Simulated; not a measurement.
# ZnS (F-43m): V_Zn, q = 0

One charge state (0) of a vacancy in ZnS (F-43m), run in a cell of 54 host atoms with 1 Zn taken out.

Calculated with an electronic-structure code; plane-wave PAW DFT, r2SCAN; relaxation and single points of a defect supercell.

## 1. Starting point

The cell holds 53 atoms: 26 Zn and 27 S. Its edges and angles: a = 11.435 Å, b = 11.435 Å, c = 11.435 Å, α = 60.0°, β = 60.0°, γ = 60.0°. It derives from ZnS (space group F-43m). Nearest the centre at fractional (0.667, 0.333, 0.667): S22 at 2.33 Å, S40 at 2.33 Å, S28 at 2.33 Å, S24 at 2.33 Å, Zn50 at 3.81 Å, Zn43 at 3.81 Å, Zn35 at 3.81 Å, Zn11 at 3.81 Å.

The host's dielectric constants go in as inputs: 6.09 for the electrons alone, 9.21 with the ions, computed on the host (DFPT, PBEsol, on the r2SCAN cell), and a cell off the functional's own equilibrium shifts the ionic part.

The cell's shortest repeat is 11.4 Å.

Spin is on, and the cell's moment is fixed at 2 μB.

## 2. Relaxing the atoms, r2SCAN

Each atom starts 0.05 Å or so off its site in a random direction: a symmetric start keeps its symmetry, and would miss off-centre moves and Jahn–Teller distortions. Forces are taken at one point at (¼, ¼, ¼). The moment is locked at 2 μB to get this spin state; other moments, where tried, are runs of their own.

q0_M2.relax/input.yaml

```yaml
crystal:
  lattice:
    - [0.0, 8.08548368, 8.08548368]
    - [8.08548368, 0.0, 8.08548368]
    - [8.08548368, 8.08548368, 0.0]
  atoms:
    - { symbol: Zn, position: [0.0, 0.0, 0.0] }
    - { symbol: S, position: [0.25, 0.25, 0.25] }
    - { symbol: Zn, position: [0.0, 0.0, 0.33333333] }
    - { symbol: S, position: [0.25, 0.25, 0.58333333] }
    - { symbol: Zn, position: [0.0, 0.0, 0.66666667] }
    - { symbol: S, position: [0.25, 0.25, 0.91666667] }
    - { symbol: Zn, position: [0.0, 0.33333333, 0.0] }
    - { symbol: S, position: [0.25, 0.58333333, 0.25] }
    - { symbol: Zn, position: [0.0, 0.33333333, 0.33333333] }
    - { symbol: S, position: [0.25, 0.58333333, 0.58333333] }
    - { symbol: Zn, position: [0.0, 0.33333333, 0.66666667] }
    - { symbol: S, position: [0.25, 0.58333333, 0.91666667] }
    - { symbol: Zn, position: [0.0, 0.66666667, 0.0] }
    - { symbol: S, position: [0.25, 0.91666667, 0.25] }
    - { symbol: Zn, position: [0.0, 0.66666667, 0.33333333] }
    - { symbol: S, position: [0.25, 0.91666667, 0.58333333] }
    - { symbol: Zn, position: [0.0, 0.66666667, 0.66666667] }
    - { symbol: S, position: [0.25, 0.91666667, 0.91666667] }
    - { symbol: Zn, position: [0.33333333, 0.0, 0.0] }
    - { symbol: S, position: [0.58333333, 0.25, 0.25] }
    - { symbol: Zn, position: [0.33333333, 0.0, 0.33333333] }
    - { symbol: S, position: [0.58333333, 0.25, 0.58333333] }
    - { symbol: Zn, position: [0.33333333, 0.0, 0.66666667] }
    - { symbol: S, position: [0.58333333, 0.25, 0.91666667] }
    - { symbol: Zn, position: [0.33333333, 0.33333333, 0.0] }
    - { symbol: S, position: [0.58333333, 0.58333333, 0.25] }
    - { symbol: Zn, position: [0.33333333, 0.33333333, 0.33333333] }
    - { symbol: S, position: [0.58333333, 0.58333333, 0.58333333] }
    - { symbol: Zn, position: [0.33333333, 0.33333333, 0.66666667] }
    - { symbol: S, position: [0.58333333, 0.58333333, 0.91666667] }
    - { symbol: Zn, position: [0.33333333, 0.66666667, 0.0] }
    - { symbol: S, position: [0.58333333, 0.91666667, 0.25] }
    - { symbol: Zn, position: [0.33333333, 0.66666667, 0.33333333] }
    - { symbol: S, position: [0.58333333, 0.91666667, 0.58333333] }
    - { symbol: Zn, position: [0.33333333, 0.66666667, 0.66666667] }
    - { symbol: S, position: [0.58333333, 0.91666667, 0.91666667] }
    - { symbol: Zn, position: [0.66666667, 0.0, 0.0] }
    - { symbol: S, position: [0.91666667, 0.25, 0.25] }
    - { symbol: Zn, position: [0.66666667, 0.0, 0.33333333] }
    - { symbol: S, position: [0.91666667, 0.25, 0.58333333] }
    - { symbol: Zn, position: [0.66666667, 0.0, 0.66666667] }
    - { symbol: S, position: [0.91666667, 0.25, 0.91666667] }
    - { symbol: Zn, position: [0.66666667, 0.33333333, 0.0] }
    - { symbol: S, position: [0.91666667, 0.58333333, 0.25] }
    - { symbol: Zn, position: [0.66666667, 0.33333333, 0.33333333] }
    - { symbol: S, position: [0.91666667, 0.58333333, 0.58333333] }
    - { symbol: S, position: [0.91666667, 0.58333333, 0.91666667] }
    - { symbol: Zn, position: [0.66666667, 0.66666667, 0.0] }
    - { symbol: S, position: [0.91666667, 0.91666667, 0.25] }
    - { symbol: Zn, position: [0.66666667, 0.66666667, 0.33333333] }
    - { symbol: S, position: [0.91666667, 0.91666667, 0.58333333] }
    - { symbol: Zn, position: [0.66666667, 0.66666667, 0.66666667] }
    - { symbol: S, position: [0.91666667, 0.91666667, 0.91666667] }
  host:
    repeats: [3, 3, 3]
    atoms:
      - { symbol: Zn, position: [0.0, 0.0, 0.0] }
      - { symbol: S, position: [0.75, 0.75, 0.75] }
basis:
  ecutwfc: 500
  xc_grid: 2
hamiltonian:
  xc: r2scan
  pseudopotentials: { kind: paw, paw: { folder: soft_1 } }
kpoints:
  mp_grid: { grid: [1, 1, 1], shift: [0.25, 0.25, 0.25] }
magnetization:
  spin_polarized: true
  initial_magnetization: 2
  spin_locking: { lock_magnetization: hard }
scf:
  occupations: { method: fixed }
  max_iter: 100
output:
  forces: true
  charged_corrections:
    epsilon: 6.09
    static_epsilon: 9.21
    defect_position: [0.666667, 0.333333, 0.666667]
relax:
  f_tol: 0.02
  max_steps: 80
  random_displacement: { amplitude: 0.05, seed: 2655 }
checkpoint:
  write: "../q0_M2.relax.run"
  compress: false
  write_wavefunctions: true
  write_every: 100000
```

On the command line:

```bash
> dft run input.yaml --threads 4 --pin off --max-ram 15073MiB --backend cpu --events-out ev --progress --plain --runs-dir out
```

Numbers of over 12 decimals in the logs are rounded to 6 here.

Output:

```text
[... repeated set-up lines and file paths are left out, and long positions are rounded to six places ...]
Warning: This run holds its total moment fixed (magnetization.spin_locking.lock_magnetization: hard) and mixes its density by anderson or broyden (scf.mixing.algorithm, typed or taken by auto). [...]
Engine: dft, aarch64-unknown-linux-gnu
Pseudopotentials: kind: paw
Pseudopotential: Zn, paw, valence charge 12, recommended cutoff 500 eV (meta_gga), soft_1/Zn.paw
Pseudopotential: S, paw, valence charge 6, recommended cutoff 500 eV (meta_gga), soft_1/S.paw
Functional definition: r2SCAN
  parameter k0 = 0.174
  parameter k1 = 0.065
  parameter a1 = 4.9479
  exchange = r2scan_x(k0 = k0, k1 = k1, a1 = a1)
  correlation = r2scan_c
Crystal: 53 atoms, lattice volume = 1057.178 Å³
Basis set: ecut = 500 eV, 26813 PW (Γ), exchange–correlation on 180×180×180 points (8 copies of the dense FFT grid, shifted against one another)
Bands: 291, of which v1, the nominal top of the filled ones, is band 237 counted from 1 (236 counted from 0)
Symmetry: 1 space group operations
k-points: 1
Non-local potential: Zn, projectors of the file, l = 0: 2, l = 1: 2, l = 2: 3, l = 3: 1
Non-local potential: S, projectors of the file, l = 0: 2, l = 1: 2, l = 2: 1
PAW form: soft (Blöchl's): semilocal exchange-correlation on the pseudo side does not see the compensation charge
PAW frozen core: Zn, regenerated for the run's functional (the file was generated under x = pbe(κ = 0.804, μ = 0.219515), c = pbe(β = 0.066725))
PAW frozen core: S, regenerated for the run's functional (the file was generated under x = pbe(κ = 0.804, μ = 0.219515), c = pbe(β = 0.066725))
PAW one-centre angular grid: Zn, 590 points (default); XC on 160 Gauss nodes
PAW one-centre angular grid: S, 302 points (default); XC on 160 Gauss nodes
Initial density: superposition of atomic densities (chi_scale 0.1, normalization cell, long waves kept (reshape's long-wave potential 0.17 eV rms))
Starting moments: Σ|m| = 2 μB on 53 of 53 sites
Initial wavefunctions: pseudopotential atomic-orbital guess
Functional: x = r2scan, c = r2scan; τ floored in thin density (d = 2e-4 eV/Å³)
SCF iter   1: F=—  HF=-110971.286094 eV  |F-HF|=—  |Δ(HF+E_count)|=         —  Δρ=2.88e-2 (↑2.50e-2 ↓2.88e-2)  dr2=1.68e1  dr2_τ=1.09e-1  dr2_m=1.99e-1  M=2.000 μB ∫|m|=2.068 μB  β_m=1.20  ethr=3.10e-3  ⟨swp⟩=5.0  Hψ=2146  notcnv=0  defer=90
preconditioner: auto → Resta (q_TF=auto, 2.387 Å⁻¹)  ε∞=5.4  [insulator: Δε(μ)=0.250 eV  Ē_g=11.811 eV  n_scr=258 (ndim 8)  ℏωp=24.9 eV  f_vac=0.003  ε∞_Penn≈5.4]
spin=Collinear: Resta preconditioning applied to the charge; magnetization (m = ρ↑ − ρ↓) channel mixes plain (no charge-response kernel on spin).
SCF iter   2: F=—  HF=-110970.025734 eV  |F-HF|=—  |Δ(HF+E_count)|=    1.26e0  Δρ=1.56e-2 (↑1.56e-2 ↓1.53e-2)  dr2=6.91e0  dr2_τ=1.23e-2  dr2_m=7.92e-3  M=2.000 μB ∫|m|=2.266 μB  β_m=1.20  ethr=3.10e-3  ⟨swp⟩=3.0  Hψ=1074  notcnv=0  defer=98  κ⁻¹=1.0e0(r=1)
SCF iter   3: F=—  HF=-110969.785911 eV  |F-HF|=—  |Δ(HF+E_count)|=   2.40e-1  Δρ=5.94e-3 (↑5.93e-3 ↓5.94e-3)  dr2=1.22e0  dr2_τ=5.60e-3  dr2_m=1.80e-2  M=2.000 μB ∫|m|=2.312 μB  β_m=1.20  ethr=1.46e-3  ⟨swp⟩=3.0  Hψ=1027  notcnv=0  defer=104  κ⁻¹=8.4e-2(r=2)
SCF iter   4: F=—  HF=-110969.873753 eV  |F-HF|=—  |Δ(HF+E_count)|=   8.78e-2  Δρ=4.69e-3 (↑2.96e-3 ↓4.69e-3)  dr2=9.37e-1  dr2_τ=3.23e-3  dr2_m=2.60e-2  M=2.000 μB ∫|m|=2.281 μB  β_m=1.20  ethr=2.58e-4  ⟨swp⟩=3.0  Hψ=1018  notcnv=0  defer=104  κ⁻¹=1.8e-2(r=3)
SCF iter   5: F=—  HF=-110969.871600 eV  |F-HF|=—  |Δ(HF+E_count)|=   2.15e-3  Δρ=3.97e-3 (↑2.94e-3 ↓3.97e-3)  dr2=7.52e-1  dr2_τ=1.95e-3  dr2_m=1.10e-2  M=2.000 μB ∫|m|=2.275 μB  β_m=1.20  ethr=1.98e-4  ⟨swp⟩=1.0  Hψ=485  notcnv=0  defer=104  κ⁻¹=1.4e-3(r=4)
SCF iter   6: F=—  HF=-110969.927500 eV  |F-HF|=—  |Δ(HF+E_count)|=   5.59e-2  Δρ=3.71e-3 (↑1.40e-3 ↓3.71e-3)  dr2=5.00e-1  dr2_τ=4.31e-3  dr2_m=3.22e-2  M=2.000 μB ∫|m|=2.325 μB  β_m=1.20  ethr=1.59e-4  ⟨swp⟩=3.5  Hψ=922  notcnv=0  defer=104  κ⁻¹=3.4e-4(r=5)
SCF iter   7: F=—  HF=-110969.911975 eV  |F-HF|=—  |Δ(HF+E_count)|=   1.55e-2  Δρ=1.53e-3 (↑9.86e-4 ↓1.53e-3)  dr2=7.91e-2  dr2_τ=5.10e-4  dr2_m=4.27e-3  M=2.000 μB ∫|m|=2.261 μB  β_m=1.20  ethr=1.06e-4  ⟨swp⟩=2.0  Hψ=992  notcnv=0  defer=103  κ⁻¹=1.9e-4(r=6)
SCF iter   8: F=—  HF=-110969.912320 eV  |F-HF|=—  |Δ(HF+E_count)|=   3.45e-4  Δρ=1.13e-3 (↑6.88e-4 ↓1.13e-3)  dr2=4.91e-2  dr2_τ=2.99e-4  dr2_m=2.38e-3  M=2.000 μB ∫|m|=2.263 μB  β_m=1.20  ethr=1.67e-5  ⟨swp⟩=2.0  Hψ=914  notcnv=0  defer=104  κ⁻¹=1.9e-4(r=7)
SCF iter   9: F=—  HF=-110969.910317 eV  |F-HF|=—  |Δ(HF+E_count)|=   2.00e-3  Δρ=5.97e-4 (↑2.03e-4 ↓5.97e-4)  dr2=1.14e-2  dr2_τ=1.01e-4  dr2_m=8.84e-4  M=2.000 μB ∫|m|=2.264 μB  β_m=1.20  ethr=1.04e-5  ⟨swp⟩=3.5  Hψ=926  notcnv=0  defer=104  κ⁻¹=7.8e-5(r=8)
SCF iter  10: F=—  HF=-110969.910627 eV  |F-HF|=—  |Δ(HF+E_count)|=   3.10e-4  Δρ=4.82e-4 (↑2.07e-4 ↓4.82e-4)  dr2=7.55e-3  dr2_τ=4.90e-5  dr2_m=4.58e-4  M=2.000 μB ∫|m|=2.260 μB  β_m=1.20  ethr=2.40e-6  ⟨swp⟩=2.0  Hψ=916  notcnv=0  defer=104  κ⁻¹=4.3e-5(r=8)
SCF iter  11: F=—  HF=-110969.911185 eV  |F-HF|=—  |Δ(HF+E_count)|=   5.59e-4  Δρ=2.50e-4 (↑1.52e-4 ↓2.50e-4)  dr2=1.98e-3  dr2_τ=1.15e-5  dr2_m=9.27e-5  M=2.000 μB ∫|m|=2.259 μB  β_m=1.20  ethr=1.59e-6  ⟨swp⟩=2.0  Hψ=1015  notcnv=0  defer=103  κ⁻¹=4.9e-5(r=8)
SCF iter  12: F=—  HF=-110969.911326 eV  |F-HF|=—  |Δ(HF+E_count)|=   1.40e-4  Δρ=9.71e-5 (↑8.62e-5 ↓9.71e-5)  dr2=2.50e-4  dr2_τ=1.52e-6  dr2_m=6.02e-6  M=2.000 μB ∫|m|=2.260 μB  β_m=1.20  ethr=4.18e-7  ⟨swp⟩=2.0  Hψ=988  notcnv=0  defer=104  κ⁻¹=1.8e-5(r=8)
SCF iter  13: F=—  HF=-110969.911566 eV  |F-HF|=—  |Δ(HF+E_count)|=   2.40e-4  Δρ=7.65e-5 (↑5.47e-5 ↓7.65e-5)  dr2=2.04e-4  dr2_τ=9.90e-7  dr2_m=7.19e-6  M=2.000 μB ∫|m|=2.260 μB  β_m=1.20  ethr=5.28e-8  ⟨swp⟩=2.0  Hψ=917  notcnv=0  defer=104  κ⁻¹=7.5e-6(r=8)
SCF iter  14: F=—  HF=-110969.911610 eV  |F-HF|=—  |Δ(HF+E_count)|=   4.40e-5  Δρ=6.38e-5 (↑3.90e-5 ↓6.38e-5)  dr2=1.39e-4  dr2_τ=7.97e-7  dr2_m=6.66e-6  M=2.000 μB ∫|m|=2.260 μB  β_m=1.20  ethr=4.30e-8  ⟨swp⟩=2.0  Hψ=914  notcnv=0  defer=104  κ⁻¹=6.6e-5(r=8)
SCF iter  15: F=—  HF=-110969.911630 eV  |F-HF|=—  |Δ(HF+E_count)|=   1.99e-5  Δρ=5.21e-5 (↑1.51e-5 ↓5.21e-5)  dr2=8.00e-5  dr2_τ=5.97e-7  dr2_m=6.80e-6  M=2.000 μB ∫|m|=2.260 μB  β_m=1.20  ethr=2.94e-8  ⟨swp⟩=2.0  Hψ=917  notcnv=0  defer=104  κ⁻¹=2.9e-5(r=8)
[...]
SCF iter   6: F=—  HF=-110970.593179 eV  |F-HF|=—  |Δ(HF+E_count)|=   9.89e-6  Δρ=4.38e-5 (↑3.98e-5 ↓4.38e-5)  dr2=6.50e-5  dr2_τ=6.30e-7  dr2_m=3.72e-6  M=2.000 μB ∫|m|=2.276 μB  β_m=1.20  ethr=1.71e-7  ⟨swp⟩=2.0  Hψ=933  notcnv=0  defer=95  κ⁻¹=1.1e-4(r=5)
SCF iter   7: F=—  HF=-110970.593810 eV  |F-HF|=—  |Δ(HF+E_count)|=   6.31e-4  Δρ=2.22e-5 (↑1.94e-5 ↓2.22e-5)  dr2=2.96e-5  dr2_τ=9.30e-8  dr2_m=3.81e-7  M=2.000 μB ∫|m|=2.275 μB  β_m=1.20  ethr=1.37e-8  ⟨swp⟩=2.0  Hψ=915  notcnv=0  defer=95  κ⁻¹=1.1e-4(r=6)
SCF iter   8: F=—  HF=-110970.593811 eV  |F-HF|=—  |Δ(HF+E_count)|=   1.43e-6  Δρ=1.10e-5 (↑9.71e-6 ↓1.10e-5)  dr2=5.96e-6  dr2_τ=2.21e-8  dr2_m=1.52e-7  M=2.000 μB ∫|m|=2.275 μB  β_m=1.20  ethr=6.25e-9  ⟨swp⟩=2.0  Hψ=922  notcnv=0  defer=95  κ⁻¹=6.1e-5(r=7)
SCF iter   9: F=—  HF=-110970.593812 eV  |F-HF|=—  |Δ(HF+E_count)|=   7.37e-7  Δρ=4.14e-6 (↑4.14e-6 ↓3.97e-6)  dr2=7.01e-7  dr2_τ=6.27e-9  dr2_m=1.80e-8  M=2.000 μB ∫|m|=2.275 μB  β_m=1.20  ethr=1.26e-9  ⟨swp⟩=2.5  Hψ=923  notcnv=0  defer=95  κ⁻¹=3.1e-5(r=8)
SCF iter  10: F=—  HF=-110970.593812 eV  |F-HF|=—  |Δ(HF+E_count)|=   2.84e-7  Δρ=3.20e-6 (↑2.72e-6 ↓3.20e-6)  dr2=4.30e-7  dr2_τ=1.96e-9  dr2_m=6.04e-9  M=2.000 μB ∫|m|=2.275 μB  β_m=1.20  ethr=1.48e-10  ⟨swp⟩=2.0  Hψ=915  notcnv=0  defer=95  κ⁻¹=1.6e-5(r=8)
SCF iter  11: F=—  HF=-110970.593812 eV  |F-HF|=—  |Δ(HF+E_count)|=   1.19e-7  Δρ=2.05e-6 (↑2.02e-6 ↓2.05e-6)  dr2=2.15e-7  dr2_τ=7.19e-10  dr2_m=1.13e-9  M=2.000 μB ∫|m|=2.275 μB  β_m=1.20  ethr=9.07e-11  ⟨swp⟩=2.0  Hψ=915  notcnv=0  defer=95  κ⁻¹=8.1e-6(r=8)
SCF iter  12: F=—  HF=-110970.593812 eV  |F-HF|=—  |Δ(HF+E_count)|=   1.19e-7  Δρ=1.88e-6 (↑7.52e-7 ↓1.88e-6)  dr2=1.10e-7  dr2_τ=9.57e-10  dr2_m=7.89e-9  M=2.000 μB ∫|m|=2.275 μB  β_m=1.20  ethr=4.54e-11  ⟨swp⟩=2.0  Hψ=933  notcnv=0  defer=95  κ⁻¹=4.3e-6(r=8)
SCF iter  13: F=—  HF=-110970.593812 eV  |F-HF|=—  |Δ(HF+E_count)|=  2.91e-11  Δρ=1.13e-6 (↑6.34e-7 ↓1.13e-6)  dr2=4.65e-8  dr2_τ=2.66e-10  dr2_m=2.08e-9  M=2.000 μB ∫|m|=2.275 μB  β_m=1.20  ethr=2.11e-11  ⟨swp⟩=3.0  Hψ=1528  notcnv=0  κ⁻¹=2.6e-6(r=8)
SCF iter  14: F=-110970.593812 eV  HF=-110970.593812 eV  |F-HF|=1.95e-9  |Δ(HF+E_count)|=   6.34e-9  Δρ=4.44e-7 (↑3.72e-7 ↓4.44e-7)  dr2=8.24e-9  dr2_τ=4.24e-11  dr2_m=2.42e-10  M=2.000 μB ∫|m|=2.275 μB  ethr=9.81e-12  ⟨swp⟩=3.5  Hψ=1531  notcnv=0
SCF 6 converged in 14 iterations: F = -110970.593812 eV  dr2 = 8.24e-9
relax step   6: F+E_penalty+E_count = -110970.59381226 eV  Δ(F+E_penalty+E_count) = -4.349e-3 eV  max|allowed force component| = 9.614e-3 eV/Å  Δτ_max = 0.0150 Å  (14 SCF iters, accepted)
NSCF: frozen V_eff on 1 k-points
the band table was solved once a step of the walk had ended and its energy, with any forces and stress, was formed, with the checks that follow a solve (2603 applications of the Hamiltonian). They found nothing against the state; [...]
iter 1 solved again at ethr=1.75e-12 eV; its pass at ethr=3.10e-3 eV (dr2=8.30e-9 eV) is discarded
SCF iter   1: F=—  HF=-110970.593812 eV  |F-HF|=—  |Δ(HF+E_count)|=         —  Δρ=4.44e-7 (↑3.72e-7 ↓4.44e-7)  dr2=8.24e-9  dr2_τ=4.26e-11  dr2_m=2.39e-10  M=2.000 μB ∫|m|=2.275 μB  β_m=1.20  ethr=1.75e-12  ⟨swp⟩=2.0  Hψ=2087  notcnv=0
SCF iter   2: F=-110970.593812 eV  HF=-110970.593812 eV  |F-HF|=8.15e-10  |Δ(HF+E_count)|=  7.86e-10  Δρ=3.28e-7 (↑2.92e-7 ↓3.28e-7)  dr2=6.03e-9  dr2_τ=1.24e-11  dr2_m=2.86e-11  M=2.000 μB ∫|m|=2.275 μB  ethr=1.74e-12  ⟨swp⟩=3.0  Hψ=1067  notcnv=0
SCF 7 converged in 2 iterations: F = -110970.593812 eV  dr2 = 6.03e-9
NSCF: frozen V_eff on 1 k-points
the band table was solved once a step of the walk had ended and its energy, with any forces and stress, was formed, with the checks that follow a solve (1781 applications of the Hamiltonian). They found nothing against the state; [...]
SCF converged after 2 iterations
Stability not checked: this state was not tested for a lower state beside it, because the mixer in use, unlike msr1, does not test its closes by its own steps (another_mixer; see scf.mixing.algorithm and scf.lower_state_search)
Magnetization: 2.0000 μB (238.0000 up, 236.0000 down)
Absolute magnetization: 2.2858 μB (∫|ρ↑−ρ↓|, with the PAW one-centre terms)
Spin contamination: 0.0064 ħ² per cell (⟨S²⟩ above its minimum at these occupations)
Per-site moments (μB) at R_I (Å): [(0.00162539, 0.961152), (0.078331, 0.963033), (0.00166419, 0.962531), [... 50 left out ...]
Free energy (F): -110970.593812 eV
Harris-Foulkes:  -110970.593812 eV  (|F-HF|=8.15e-10)
Internal energy: -110970.593812 eV  (E = F + TS)
E sigma→0 (E₀):  -110970.593812 eV
Fermi energy:    5.286352 (↑ 5.286352, ↓ 5.217555) eV
--- Per-component energies (eV) ---
  E_band       = -152.665910
  E_kinetic    = 6651.810188
  E_local      = -60162.475552  (includes V_loc(G=0)·N_el)
  E_nonlocal   = 22410.882061
  E_hartree    = 23057.817443
  E_xc         = -4083.028964
  E_vxc        = -3736.815226  (∫ρ·V_xc dr)
  E_paw        = -66482.107214  (= ΣΔE_a)
  E_vpaw       = -11613.502370  (= ΣTr[D̂ρ^β])
  E_aug_tail   = 0.001796  (compensation charges beyond the density's cutoff)
  E_vtau       = 181.799281  (kinetic-family band-sum trace: ∫τ·v_τ [+ j·A + Jᵃ·Aᵃ] dr)
  E_ewald      = -32355.781830
  E_core_change = -7.711740  (= ΣΔE_core)
  E_smearing   = -0.000000  (= −TS)
  E_closure    = 0.000000  (closes the sum)
  Σ components = -110970.593812   (vs F -110970.593812, Δ=0.00e0)
--- Forces (eV/Å), atoms counted from 1 ---
  atom   1  Zn    -0.00284101    -0.00097115     0.00087909
  atom   2  S     -0.00263708    -0.00687979    -0.00432166
  [... 8 atoms left out ...]
  atom  11  Zn     0.00014635    -0.00390289    -0.00287412
  [... 10 atoms left out ...]
  atom  22  S     -0.00577820    -0.00568626    -0.00225555
  [... 1 atom left out ...]
  atom  24  S     -0.00152318     0.00267250     0.00712725
  atom  25  Zn     0.00008113    -0.00472929     0.00021073
  [... 2 atoms left out ...]
  atom  28  S     -0.00056006     0.00738115    -0.00007947
  [... 6 atoms left out ...]
  atom  35  Zn     0.00054528     0.00090104    -0.00386342
  [... 4 atoms left out ...]
  atom  40  S      0.00871054     0.00055612    -0.00026195
  [... 2 atoms left out ...]
  atom  43  Zn    -0.00378444    -0.00286633    -0.00096439
  [... 6 atoms left out ...]
  atom  50  Zn    -0.00284750    -0.00308084     0.00032546
  [... 1 atom left out ...]
  atom  52  Zn    -0.00074275     0.00056603    -0.00241832
  [... 1 atom left out ...]
  max |Σ_I F_I| component: 1.63e-4 eV/Å
--- Band table (eV) ---
  k-point 0 ↑: bands = ["-8.3202", "-7.9450", "-7.7591", "-7.7590", [... 283 left out ...] "12.4718", "12.6943", "12.6945", "12.8130"]
  k-point 0 ↓: bands = ["-8.2621", "-7.8869", "-7.6943", "-7.6942", [... 283 left out ...] "12.4888", "12.7104", "12.7106", "12.8344"]
--- Relaxed structure (6 steps of the walk, 5 accepted, 0 SCFs on fresh bases) ---
  F+E_penalty+E_count = -110970.59381226 eV   max|allowed force component| = 9.614e-3 eV/Å
  atoms:
    - { symbol: Zn, position: [-0.000917, 0.000823, -0.001008] }
    - { symbol: S, position: [0.249835, 0.250289, 0.249616] }
    [... 8 atoms left out ...]
    - { symbol: Zn, position: [-6.121091122535116e-5, 0.332289, 0.665009] }
    [... 10 atoms left out ...]
    - { symbol: S, position: [0.588912, 0.255968, 0.588658] }
    [... 1 atom left out ...]
    - { symbol: S, position: [0.581956, 0.249041, 0.921368] }
    - { symbol: Zn, position: [0.335954, 0.332377, -0.003198] }
    [... 2 atoms left out ...]
    - { symbol: S, position: [0.581963, 0.588656, 0.581701] }
    [... 6 atoms left out ...]
    - { symbol: Zn, position: [0.335942, 0.664113, 0.665053] }
    [... 4 atoms left out ...]
    - { symbol: S, position: [0.921621, 0.249004, 0.581754] }
    [... 2 atoms left out ...]
    - { symbol: Zn, position: [0.665265, 0.332341, -0.000383] }
    [... 6 atoms left out ...]
    - { symbol: Zn, position: [0.665425, 0.663980, 0.335706] }
    [... 1 atom left out ...]
    - { symbol: Zn, position: [0.665281, 0.666920, 0.664942] }
    [... 1 atom left out ...]
```

Wall time 9.2 min (4 threads of Arm Neoverse V2, shared host); peak memory 4.8 GiB; 37 min of CPU time.

The steps of the relaxation:

```tsv
step	energy less that of the first step (eV)	largest force component (eV/Å)
1	0.0000	0.8004
2	-0.4915	0.4369
3	-0.6184	0.3379
4	-0.6778	0.0726
5	-0.6756	0.0994
6	-0.6822	0.0096
```

Relaxation step 5 was tried and not accepted.

The atoms that moved most (Å, from the sites as typed, ahead of the random displacement, the mean shift of all atoms taken out):

```tsv
atom	dx	dy	dz	length
S22	0.090	0.090	0.090	0.156
Zn29	-0.070	0.059	0.060	0.109
Zn45	0.059	0.059	-0.070	0.109
Zn41	0.060	-0.069	0.060	0.109
S24	0.029	0.029	-0.022	0.047
S40	-0.022	0.029	0.029	0.047
S28	0.029	-0.022	0.029	0.046
Zn9	0.011	-0.003	-0.035	0.037
```

The largest force component ends at 0.0096 eV/Å, within the tolerance of 0.02 eV/Å. The energy fell by 0.68 eV, counted from the randomly displaced start.

Neighbours of the ideal centre at the end:

```tsv
atom	distance (Å)
S22	2.177
S24	2.378
S40	2.380
S28	2.384
Zn41	3.724
Zn29	3.727
Zn45	3.729
Zn37	3.776
Zn5	3.777
Zn25	3.778
Zn9	3.780
Zn35	3.782
Zn50	3.783
Zn43	3.794
Zn11	3.795
Zn52	3.797
```

(Part 1 of 2 ends here.)

[Logs are printed without paths, hosts, clocks, repeated set-up lines and the standing remarks that a program may print on its own settings, such as how far it seeks lower states.]

[Hosts, paths, dates, database ids (printed as entryN), source tags and the programs' standing remarks are cut or masked in the printed files.]

[A defect's name tells the site on which it was built; relaxed atoms can leave that site.]

[For some hosts the program warned that the k-mesh of the response run may be too coarse for force constants and the static dielectric constant; such warnings are not shown here.]
